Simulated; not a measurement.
## ThCl4 (I4_1/amd): the host for defect calculations

Before any defect goes in: ThCl4 (I4_1/amd) at rest, and how it screens a charge.

Main program and level: unnamed code; plane-wave PAW DFT, PBEsol; relaxation of the host's cell and atoms, in the first sound run; inputs show where later runs differ.

### Step 1. The structure

The structure is tetragonal, space group I4_1/amd (No. 141). The conventional cell has a = 8.534 Å, b = 8.534 Å, c = 7.603 Å, α = 90.00°, β = 90.00°, γ = 90.00°. Th has 8 Cl at 2.73 to 2.93 Å nearest. Nearest to Cl lie 2 Th at 2.73 to 2.93 Å. Farther neighbours and most contacts between anions are not listed.

### Step 2. Host cell relaxation

Cell and atoms are relaxed together, until forces and stress fall under their thresholds.

The input, cell/input.yaml:

```yaml
crystal:
  lattice:
    - [-4.2668187, 4.2668187, 3.8016132]
    - [4.2668187, -4.2668187, 3.8016132]
    - [4.2668187, 4.2668187, -3.8016132]
  atoms:
    - { symbol: Th, position: [0.75, 0.25, 0.5] }
    - { symbol: Th, position: [0.0, 0.0, 0.0] }
    - { symbol: Cl, position: [0.2396969, 0.92668108, 0.31301582] }
    - { symbol: Cl, position: [0.67668108, 0.86366526, 0.18698418] }
    - { symbol: Cl, position: [0.07331892, 0.38633474, 0.31301582] }
    - { symbol: Cl, position: [0.5103031, 0.32331892, 0.18698418] }
    - { symbol: Cl, position: [0.13633474, 0.32331892, 0.81301582] }
    - { symbol: Cl, position: [0.07331892, 0.7603031, 0.68698418] }
    - { symbol: Cl, position: [0.61366526, 0.92668108, 0.68698418] }
    - { symbol: Cl, position: [0.67668108, 0.4896969, 0.81301582] }
basis:
  ecutwfc: 420
  xc_grid: 2
hamiltonian:
  xc: pbesol
kpoints:
  mp_grid: { grid: [5, 5, 5] }
scf:
  occupations: { method: fixed }
  max_iter: 100
relax:
  f_tol: 0.005
  max_steps: 60
  cell: {}
output:
  forces: true
  stress: true
checkpoint:
  write: "../cell.run"
  compress: false
  write_wavefunctions: false
  write_every: 100000
```

The run is started by

```console
dft run input.yaml --threads 4 --pin off --max-ram 7536MiB --backend cpu --events-out ev --progress --plain --runs-dir out
```

Numbers of over 12 decimals in the logs are rounded to 6 here.

The program printed:

```text
[... repeated set-up lines and file paths are left out, and long positions are rounded to six places ...]
Engine: dft, aarch64-unknown-linux-gnu
Pseudopotentials: kind: paw
Pseudopotential: Th, paw, valence charge 12, recommended cutoff 420 eV (normal), Th.paw
Pseudopotential: Cl, paw, valence charge 7, recommended cutoff 420 eV (normal), Cl.paw
Functional definition: PBEsol
  exchange = pbesol_x
  correlation = pbesol_c
Crystal: 10 atoms, lattice volume = 276.845 Å³
Basis set: ecut = 420 eV, 5393 PW (Γ), exchange–correlation on 96×96×96 points (8 copies of the dense FFT grid, shifted against one another)
Bands: 50, of which v1, the nominal top of the filled ones, is band 40 counted from 1 (39 counted from 0)
Symmetry: 16 space group operations
Space group: I41/amd (ITA 141), of the structure as read, at distance tolerance 6.5e-5 Å
k-points: 18 of 125
Non-local potential: Th, projectors of the file, l = 0: 3, l = 1: 2, l = 2: 2, l = 3: 3
Non-local potential: Cl, projectors of the file, l = 0: 2, l = 1: 2, l = 2: 2
PAW form: soft (Blöchl's): semilocal exchange-correlation on the pseudo side does not see the compensation charge
PAW frozen core: Th, regenerated for the run's functional, and the local potential with it (the file was generated under x = pbe(κ = 0.804, μ = 0.219515), c = pbe(β = 0.066725))
PAW frozen core: Cl, regenerated for the run's functional, and the local potential with it (the file was generated under x = pbe(κ = 0.804, μ = 0.219515), c = pbe(β = 0.066725))
PAW one-centre angular grid: Th, 590 points (default); XC on 64 Gauss nodes
PAW one-centre angular grid: Cl, 110 points (default); XC on 64 Gauss nodes
Initial density: superposition of atomic densities (neutral atoms: chi_scale 0, normalization atom), corrected by the library's trained network
Initial wavefunctions: pseudopotential atomic-orbital guess
Functional: x = pbesol(κ = 0.804, μ = 0.123457), c = pbesol(β = 0.046)
SCF iter   1: F=—  HF=-34620.320501 eV  |F-HF|=—  |Δ(HF+E_count)|=         —  Δρ=5.54e-3  dr2=1.13e-1  ethr=1.77e-3  ⟨swp⟩=4.0  Hψ=3001  notcnv=0  defer=93
preconditioner: auto → Resta (q_TF=auto, 2.218 Å⁻¹)  ε∞=4.7  [insulator: Δε(μ)=3.504 eV  Ē_g=10.164 eV  n_scr=54 (ndim 8)  ℏωp=19.5 eV  f_vac=0.069  ε∞_Penn≈4.7]
SCF iter   2: F=—  HF=-34620.299591 eV  |F-HF|=—  |Δ(HF+E_count)|=   2.09e-2  Δρ=2.14e-3  dr2=8.13e-3  ethr=1.41e-4  ⟨swp⟩=3.1  Hψ=1572  notcnv=0  defer=138
SCF iter   3: F=—  HF=-34620.303159 eV  |F-HF|=—  |Δ(HF+E_count)|=   3.57e-3  Δρ=9.11e-4  dr2=1.40e-3  ethr=1.02e-5  ⟨swp⟩=3.1  Hψ=1619  notcnv=0  defer=123
automatic band count: iteration 3 solves 49 bands in place of 50: the levels show a gap, and the empty bands left out lie too high to hold charge; the band table lists the bands solved (type scf.n_extra_bands for more)
SCF iter   4: F=—  HF=-34620.304307 eV  |F-HF|=—  |Δ(HF+E_count)|=   1.15e-3  Δρ=1.03e-4  dr2=3.92e-5  ethr=1.74e-6  ⟨swp⟩=2.2  Hψ=1360  notcnv=0  defer=124
SCF iter   5: F=—  HF=-34620.304651 eV  |F-HF|=—  |Δ(HF+E_count)|=   3.44e-4  Δρ=3.17e-5  dr2=3.88e-6  ethr=4.90e-8  ⟨swp⟩=2.0  Hψ=1497  notcnv=0  defer=66
SCF iter   6: F=—  HF=-34620.304658 eV  |F-HF|=—  |Δ(HF+E_count)|=   7.21e-6  Δρ=7.43e-6  dr2=3.80e-7  ethr=4.85e-9  ⟨swp⟩=2.0  Hψ=1339  notcnv=0  defer=68
SCF iter   7: F=-34620.304658 eV  HF=-34620.304658 eV  |F-HF|=1.26e-8  |Δ(HF+E_count)|=   5.55e-7  Δρ=2.21e-6  dr2=1.60e-8  ethr=1.25e-10  ⟨swp⟩=5.0  Hψ=3397  notcnv=0
SCF 1 converged in 7 iterations: F = -34620.304658 eV  dr2 = 1.60e-8
  greatest PAW one-centre occupation: 0.980 electrons in one spin orbital (limit 2), on the Th atom at site 1 (counted from 0), in its partial waves of l = 0
relax step   1: F+E_penalty+E_count = -34620.30465833 eV  Δ(F+E_penalty+E_count) = +0.000e0 eV  max|allowed force component| = 1.663e-1 eV/Å  Δτ_max = 0.0000 Å  P = -1.816 GPa  Ω = 276.845 Å³  (7 SCF iters, dr2 threshold 1.00e-7 eV, accepted)
[... the SCF cycles and remarks between the steps are left out from here to the last step ...]
relax step   2: F+E_penalty+E_count = -34620.33065534 eV  Δ(F+E_penalty+E_count) = -2.600e-2 eV  max|allowed force component| = 1.705e-1 eV/Å  Δτ_max = 0.0082 Å  P = +1.437 GPa  Ω = 263.214 Å³  energy of the carried Pulay correction = +7.400e-4 eV  (6 SCF iters, dr2 threshold 1.00e-6 eV, accepted)
relax step   3: F+E_penalty+E_count = -34620.35719068 eV  Δ(F+E_penalty+E_count) = -2.654e-2 eV  max|allowed force component| = 4.084e-2 eV/Å  Δτ_max = 0.0142 Å  P = -0.039 GPa  Ω = 267.085 Å³  energy of the carried Pulay correction = +5.260e-4 eV  (5 SCF iters, dr2 threshold 1.00e-6 eV, accepted)
relax step   4: F+E_penalty+E_count = -34620.35852146 eV  Δ(F+E_penalty+E_count) = -1.331e-3 eV  max|allowed force component| = 1.804e-2 eV/Å  Δτ_max = 0.0074 Å  P = -0.031 GPa  Ω = 267.919 Å³  energy of the carried Pulay correction = +4.803e-4 eV  (5 SCF iters, dr2 threshold 2.13e-7 eV, accepted)
relax step   5: F+E_penalty+E_count = -34620.35879542 eV  Δ(F+E_penalty+E_count) = -2.740e-4 eV  max|allowed force component| = 8.644e-3 eV/Å  Δτ_max = 0.0015 Å  P = -0.003 GPa  Ω = 267.647 Å³  energy of the carried Pulay correction = +4.952e-4 eV  (5 SCF iters, dr2 threshold 2.69e-8 eV, accepted)
relax step   6: F+E_penalty+E_count = -34620.35885843 eV  Δ(F+E_penalty+E_count) = -6.301e-5 eV  max|allowed force component| = 7.102e-5 eV/Å  Δτ_max = 0.0011 Å  P = +0.000 GPa  Ω = 267.505 Å³  energy of the carried Pulay correction = +5.030e-4 eV  (5 SCF iters, dr2 threshold 4.67e-9 eV, accepted)
Initial wavefunctions: pseudopotential atomic-orbital guess (no wavefunctions were taken with the density)
iter 1 solved again at ethr=7.46e-8 eV; its pass at ethr=3.10e-3 eV (dr2=5.97e-5 eV) is discarded
SCF iter   1: F=—  HF=-34620.358530 eV  |F-HF|=—  |Δ(HF+E_count)|=         —  Δρ=1.45e-5  dr2=5.34e-8  ethr=7.46e-8  ⟨swp⟩=3.9  Hψ=5773  notcnv=0  defer=144
SCF iter   2: F=—  HF=-34620.358331 eV  |F-HF|=—  |Δ(HF+E_count)|=   1.98e-4  Δρ=7.62e-6  dr2=1.91e-8  ethr=6.67e-11  ⟨swp⟩=3.0  Hψ=2032  notcnv=0  defer=122
SCF iter   3: F=—  HF=-34620.358332 eV  |F-HF|=—  |Δ(HF+E_count)|=   6.93e-8  Δρ=9.77e-7  dr2=3.84e-9  ethr=2.38e-11  ⟨swp⟩=2.0  Hψ=1574  notcnv=0  defer=122
SCF iter   4: F=—  HF=-34620.358332 eV  |F-HF|=—  |Δ(HF+E_count)|=  6.04e-10  Δρ=2.69e-7  dr2=1.78e-10  ethr=4.80e-12  ⟨swp⟩=2.0  Hψ=1285  notcnv=0  defer=122
SCF iter   5: F=-34620.358332 eV  HF=-34620.358332 eV  |F-HF|=1.46e-11  |Δ(HF+E_count)|=  2.91e-11  Δρ=3.38e-8  dr2=3.21e-12  ethr=1.00e-12  ⟨swp⟩=4.7  Hψ=3235  notcnv=0
SCF 7 converged in 5 iterations: F = -34620.358332 eV  dr2 = 3.21e-12
relax step   7: F+E_penalty+E_count = -34620.35833152 eV  Δ(F+E_penalty+E_count) = +5.269e-4 eV  max|allowed force component| = 1.595e-4 eV/Å  Δτ_max = 0.0000 Å  P = +0.002 GPa  Ω = 267.505 Å³  stress off target by 2.33e-3 GPa  SCF on the basis re-selected at this cell (its energy is not comparable with the rows above)  (5 SCF iters)
basis re-selected at this cell: Δ(F+E_penalty+E_count) = +5.269e-4 eV, ΔP = +0.001 GPa vs the last step (what re-selecting the basis moved, of the pressure what is left beyond the Pulay correction that the steps carried, after the strain that the cell walked [...]
SCF converged after 5 iterations
Free energy (F): -34620.358332 eV
Harris-Foulkes:  -34620.358332 eV  (|F-HF|=1.46e-11)
Internal energy: -34620.358332 eV  (E = F + TS)
E sigma→0 (E₀):  -34620.358332 eV
Fermi energy:    4.184172 eV
--- Per-component energies (eV) ---
  E_band       = -308.727269
  E_kinetic    = 1739.326112
  E_local      = -3140.290180  (includes V_loc(G=0)·N_el)
  E_nonlocal   = 550.410227
  E_hartree    = 970.927795
  E_xc         = -1620.616370
  E_vxc        = -1327.315962  (∫ρ·V_xc dr)
  E_paw        = -28881.152012  (= ΣΔE_a)
  E_vpaw       = -72.713742  (= ΣTr[D̂ρ^β])
  E_aug_tail   = 0.000750  (compensation charges beyond the density's cutoff)
  E_ewald      = -4239.866769
  E_core_change = 0.902114  (= ΣΔE_core)
  E_smearing   = -0.000000  (= −TS)
  E_closure    = 0.000000  (closes the sum)
  Σ components = -34620.358332   (vs F -34620.358332, Δ=0.00e0)
--- Forces (eV/Å), atoms counted from 1 ---
  atom   1  Th    -0.00000000    -0.00000000     0.00000000
  atom   2  Th     0.00000000    -0.00000000     0.00000000
  atom   3  Cl    -0.00000000     0.00015953    -0.00009969
  atom   4  Cl    -0.00015953    -0.00000000    -0.00009969
  atom   5  Cl     0.00015953     0.00000000     0.00009969
  atom   6  Cl    -0.00000000    -0.00015953     0.00009969
  atom   7  Cl     0.00000000     0.00015953     0.00009969
  atom   8  Cl    -0.00015953     0.00000000     0.00009969
  atom   9  Cl     0.00000000    -0.00015953    -0.00009969
  atom  10  Cl     0.00015953     0.00000000    -0.00009969
  max |Σ_I F_I| component: 3.47e-18 eV/Å
--- Stress (GPa, compression-positive) ---
        0.002334       0.000000       0.000000
        0.000000       0.002334       0.000000
        0.000000      -0.000000       0.000083
  P = ⅓ Tr σ = 0.0016 GPa (0.016 kbar)
--- Relaxed structure (6 steps of the walk, 6 accepted, 1 SCFs on fresh bases) ---
  F+E_penalty+E_count = -34620.35833152 eV   max|allowed force component| = 1.595e-4 eV/Å   (the final SCF, on the basis selected at the relaxed cell)
  cell:  # Å, volume = 267.5051 Å³
    - [-4.223819, 4.223819, 3.748534]
    - [4.223819, -4.223819, 3.748534]
    - [4.223819, 4.223819, -3.748534]
  atoms:
    - { symbol: Th, position: [0.75, 0.25, 0.5] }
    - { symbol: Th, position: [0, 0, 0] }
    - { symbol: Cl, position: [0.241358, 0.926869, 0.314489] }
    - { symbol: Cl, position: [0.676869, 0.862380, 0.185511] }
    - { symbol: Cl, position: [0.073131, 0.387620, 0.314489] }
    - { symbol: Cl, position: [0.508642, 0.323131, 0.185511] }
    - { symbol: Cl, position: [0.137620, 0.323131, 0.814489] }
    - { symbol: Cl, position: [0.073131, 0.758642, 0.685511] }
    - { symbol: Cl, position: [0.612380, 0.926869, 0.685511] }
    - { symbol: Cl, position: [0.676869, 0.491358, 0.814489] }
```

Elapsed: 26 s, on 4 threads of Arm Neoverse V1, shared host; peak memory 0.74 GiB.

Step by step:

| step | energy less that of the first step (eV) | largest force component (eV/Å) | pressure (GPa) | volume (Å³) |
| --- | --- | --- | --- | --- |
| 1 | 0.0000 | 0.1663 | -1.82 | 276.84 |
| 2 | -0.0260 | 0.1705 | 1.44 | 263.21 |
| 3 | -0.0525 | 0.0408 | -0.04 | 267.09 |
| 4 | -0.0539 | 0.0180 | -0.03 | 267.92 |
| 5 | -0.0541 | 0.0086 | 0.00 | 267.65 |
| 6 | -0.0542 | 0.0001 | 0.00 | 267.51 |
| 7* | -0.0537 | 0.0002 | 0.00 | 267.51 |

Relaxation steps marked * repeat the geometry before them on a plane-wave basis chosen anew for their cell, so energy and pressure can jump there.

Forces are held to the 16 operations that the run works with; a distortion that breaks them can't arise in this run.

| conventional cell, symmetrised | before | after | change |
| --- | --- | --- | --- |
| a (Å) | 8.534 | 8.448 | -1.0 % |
| b (Å) | 8.534 | 8.448 | -1.0 % |
| c (Å) | 7.603 | 7.497 | -1.4 % |
| volume (Å³/atom) | 27.68 | 26.75 | -3.4 % |

The atoms that moved most (Å, as changes of fractional coordinates times the final cell):

| atom | dx | dy | dz | length |
| --- | --- | --- | --- | --- |
| Cl5 | 0.012 | 0.000 | -0.001 | 0.013 |
| Cl9 | 0.000 | -0.012 | 0.001 | 0.013 |
| Cl7 | 0.000 | 0.012 | -0.001 | 0.013 |
| Cl10 | 0.012 | 0.000 | 0.001 | 0.013 |
| Cl6 | 0.000 | -0.012 | -0.001 | 0.013 |
| Cl3 | 0.000 | 0.012 | 0.001 | 0.013 |
| Cl4 | -0.012 | 0.000 | 0.001 | 0.013 |
| Cl8 | -0.012 | 0.000 | -0.001 | 0.013 |

Numbers from this step:

| Item | Value |
| --- | --- |
| pressure | 0.001584 GPa |

The relaxation ends with a largest force component of 1.6e-4 eV/Å and a pressure of 0.00 GPa.

### Step 3. Dielectric tensors of the host

The response to a uniform electric field gives the electronic dielectric tensor.

This step: plane-wave PAW DFPT, PBEsol; dielectric tensors, Born charges and zone-centre modes of the host.

The input, eps/input.yaml:

```yaml
crystal:
  lattice:
    - [-4.2238193255, 4.2238193255, 3.7485336042]
    - [4.2238193255, -4.2238193255, 3.7485336042]
    - [4.2238193255, 4.2238193255, -3.7485336042]
  atoms:
    - { symbol: Th, position: [0.75, 0.25, 0.5] }
    - { symbol: Th, position: [0.0, 0.0, 0.0] }
    - { symbol: Cl, position: [0.2413583748, 0.9268691302, 0.3144892446] }
    - { symbol: Cl, position: [0.6768691302, 0.8623798856, 0.1855107554] }
    - { symbol: Cl, position: [0.0731308698, 0.3876201144, 0.3144892446] }
    - { symbol: Cl, position: [0.5086416252, 0.3231308698, 0.1855107554] }
    - { symbol: Cl, position: [0.1376201144, 0.3231308698, 0.8144892446] }
    - { symbol: Cl, position: [0.0731308698, 0.7586416252, 0.6855107554] }
    - { symbol: Cl, position: [0.6123798856, 0.9268691302, 0.6855107554] }
    - { symbol: Cl, position: [0.6768691302, 0.4913583748, 0.8144892446] }
basis:
  ecutwfc: 420
hamiltonian:
  xc: pbesol
kpoints:
  mp_grid: { grid: [5, 5, 5] }
scf:
  occupations: { method: fixed }
  max_iter: 100
phonons:
  method: dfpt
  dielectric: true
  rigid_motions: translations
```

The program printed:

```text
[...]
Crystal: 10 atoms, lattice volume = 267.505 Å³
Basis set: ecut = 420 eV, 5229 PW (Γ), exchange–correlation on 96×96×96 points (8 copies of the dense FFT grid, shifted against one another)
Bands: 50, of which v1, the nominal top of the filled ones, is band 40 counted from 1 (39 counted from 0)
Symmetry: 16 space group operations
k-points: 63 of 125 (irreducible under 1 space group operation, time reversal used)
[...]
SCF iter   1: F=—  HF=-34620.372540 eV  |F-HF|=—  |Δ(HF+E_count)|=         —  Δρ=5.58e-3  dr2=1.04e-1  ethr=1.77e-3  ⟨swp⟩=4.1  Hψ=10564  notcnv=0  defer=330
[...]
SCF iter   9: F=-34620.358332 eV  HF=-34620.358332 eV  |F-HF|=5.09e-11  |Δ(HF+E_count)|=  5.24e-10  Δρ=8.16e-8  dr2=1.90e-11  ethr=1.00e-12  ⟨swp⟩=15.7  Hψ=21775  notcnv=0
SCF 1 converged in 9 iterations: F = -34620.358332 eV  dr2 = 1.90e-11
[...]
NSCF: frozen V_eff on 9 k-points
DFPT response loops at Γ: preconditioner auto → Resta (q_TF=auto, 2.231 Å⁻¹)  ε∞=4.0 (no band partly filled); β = 1.00, the filter's whole step (`scf.mixing.beta` (0.50) is not read by the response loops at its default; [...]
SCF converged after 9 iterations
Free energy (F): -34620.358332 eV
[...]
Internal energy: -34620.358332 eV  (E = F + TS)
E sigma→0 (E₀):  -34620.358332 eV
Fermi energy:    4.184172 eV
[...]
--- Band table (eV; the first three rows and the last of 63) ---
[...]
[... further k-points left out ...]
--- Phonons (Γ-DFPT): 5 representative perturbations + reference, on 63 of 125 k-points (Σ response iterations 20) ---
  k mesh reduced under 1 symmetry operation, with k and −k counted as one. Each operation leaves every solved perturbation unchanged. A smaller set is not considered because the run solves the response to a homogeneous field
  ASR residual: 1.897e-5 → 0.000e0 eV/Å²; symmetrization residual: 6.317e-6 eV/Å²
  ASR residual per site (eV/Å²): 1.90e-5 1.90e-5 3.77e-6 3.77e-6 3.77e-6 3.77e-6 3.77e-6 3.77e-6 3.77e-6 3.77e-6
  Γ frequencies (cm⁻¹): 0.00 0.00 0.00 27.30 49.19 51.29 51.29 63.86 70.26 91.91 91.91 102.02 102.02 117.81 148.69 148.69 165.88 177.75 181.00 181.00 191.08 203.48 215.02 215.02 252.96 254.73 254.73 270.61 289.92 311.67
  ε∞ (high-frequency dielectric tensor):
        4.056208     0.000000     0.000000
        0.000000     4.056208     0.000000
        0.000000     0.000000     3.652358
  ε⁰ (static dielectric tensor: ions relaxed, cell fixed):
       11.690487     0.000000     0.000000
        0.000000    11.690487    -0.000000
        0.000000    -0.000000     6.613466
  ε⁰ − ε∞ (ionic part):
        7.634279     0.000000     0.000000
        0.000000     7.634279    -0.000000
        0.000000    -0.000000     2.961107
  softest optical mode at Γ: 27.30 cm⁻¹; the repairs (sum rule, projections) moved no ω² at Γ by more than (1.23 cm⁻¹)²
  Born effective charges Z* (e; rows j = field, columns β = displacement):
    site 0:
         5.75125   -0.00000   -0.00000
        -0.00000    5.75125   -0.00000
        -0.00000    0.00000    4.11463
    site 1:
         5.75125   -0.00000   -0.00000
        -0.00000    5.75125   -0.00000
        -0.00000   -0.00000    4.11463
    site 2:
        -0.43844   -0.00000   -0.00000
        -0.00000   -2.43718   -0.46238
        -0.00000   -0.51280   -1.02866
    site 3:
        -2.43718   -0.00000    0.46238
        -0.00000   -0.43844   -0.00000
         0.51280    0.00000   -1.02866
    site 4:
        -2.43718   -0.00000    0.46238
         0.00000   -0.43844   -0.00000
         0.51280   -0.00000   -1.02866
    site 5:
        -0.43844    0.00000   -0.00000
         0.00000   -2.43718   -0.46238
        -0.00000   -0.51280   -1.02866
    site 6:
        -0.43844   -0.00000   -0.00000
        -0.00000   -2.43718    0.46238
        -0.00000    0.51280   -1.02866
    site 7:
        -2.43718   -0.00000   -0.46238
        -0.00000   -0.43844    0.00000
        -0.51280    0.00000   -1.02866
    site 8:
        -0.43844    0.00000   -0.00000
         0.00000   -2.43718    0.46238
        -0.00000    0.51280   -1.02866
    site 9:
        -2.43718   -0.00000   -0.46238
        -0.00000   -0.43844    0.00000
        -0.51280    0.00000   -1.02866
  Z* charge neutrality: 2.191e-5 e pre-enforcement
  k-mesh period / interband length: 35.3 Å / 1.33 Å = 26.52 at k = (0.0000, 0.0000, 0.0000), direct gap 3.755 eV — 14 or more, which is no proof of convergence
  optical modes at Γ without the LO–TO term, one row a degenerate level:
      ω (cm⁻¹)  modes    IR ((D/Å)²/amu)
         27.30      1             0.0000
[...]
optical modes at Γ + LO–TO along q̂ = [1.0000, 0.0000, 0.0000]:
      ω (cm⁻¹)  modes    IR ((D/Å)²/amu)
[...]
optical modes at Γ + LO–TO along q̂ = [0.0000, 1.0000, 0.0000]:
      ω (cm⁻¹)  modes    IR ((D/Å)²/amu)
[...]
optical modes at Γ + LO–TO along q̂ = [0.0000, 0.0000, 1.0000]:
      ω (cm⁻¹)  modes    IR ((D/Å)²/amu)
[...]
148.69      2             9.4067
        177.75      1             0.0000
        181.00      2             0.0000
        191.08      1             0.0000
        203.48      1             0.0000
        215.02      2            29.6151
        222.80      1             9.9637
        253.44      1             0.2811
        254.73      2             0.0000
        270.61      1             0.0000
        289.92      1             0.0000
        311.67      1             0.0000
```

It took 5.4 min on 4 threads; peak memory 3.7 GiB; 21 min of CPU time.

The column dr2 measures how far the density is from self-consistency, as an energy; F and HF (Harris–Foulkes) agree once it is small.

Electronic dielectric tensor:

```
4.06 0.00 0.00
0.00 4.06 0.00
0.00 0.00 3.65
```

Static dielectric tensor:

```
11.69  0.00  0.00
 0.00 11.69  0.00
 0.00  0.00  6.61
```

The principal values of the electronic dielectric tensor are 3.65, 4.06 and 4.06. The principal values of the static dielectric tensor are 6.61, 11.69 and 11.69.

(Part 1 of 3 ends here.)

[Logs are printed without paths, hosts, clocks, repeated set-up lines and the standing remarks that a program may print on its own settings, such as how far it seeks lower states.]

[Hosts, paths, dates, database ids (printed as entryN), source tags and the programs' standing remarks are cut or masked in the printed files.]

[Runs of the host that timed out are not shown.]

[For some hosts the program warned that the k-mesh of the response run may be too coarse for force constants and the static dielectric constant; such warnings are not always shown.]
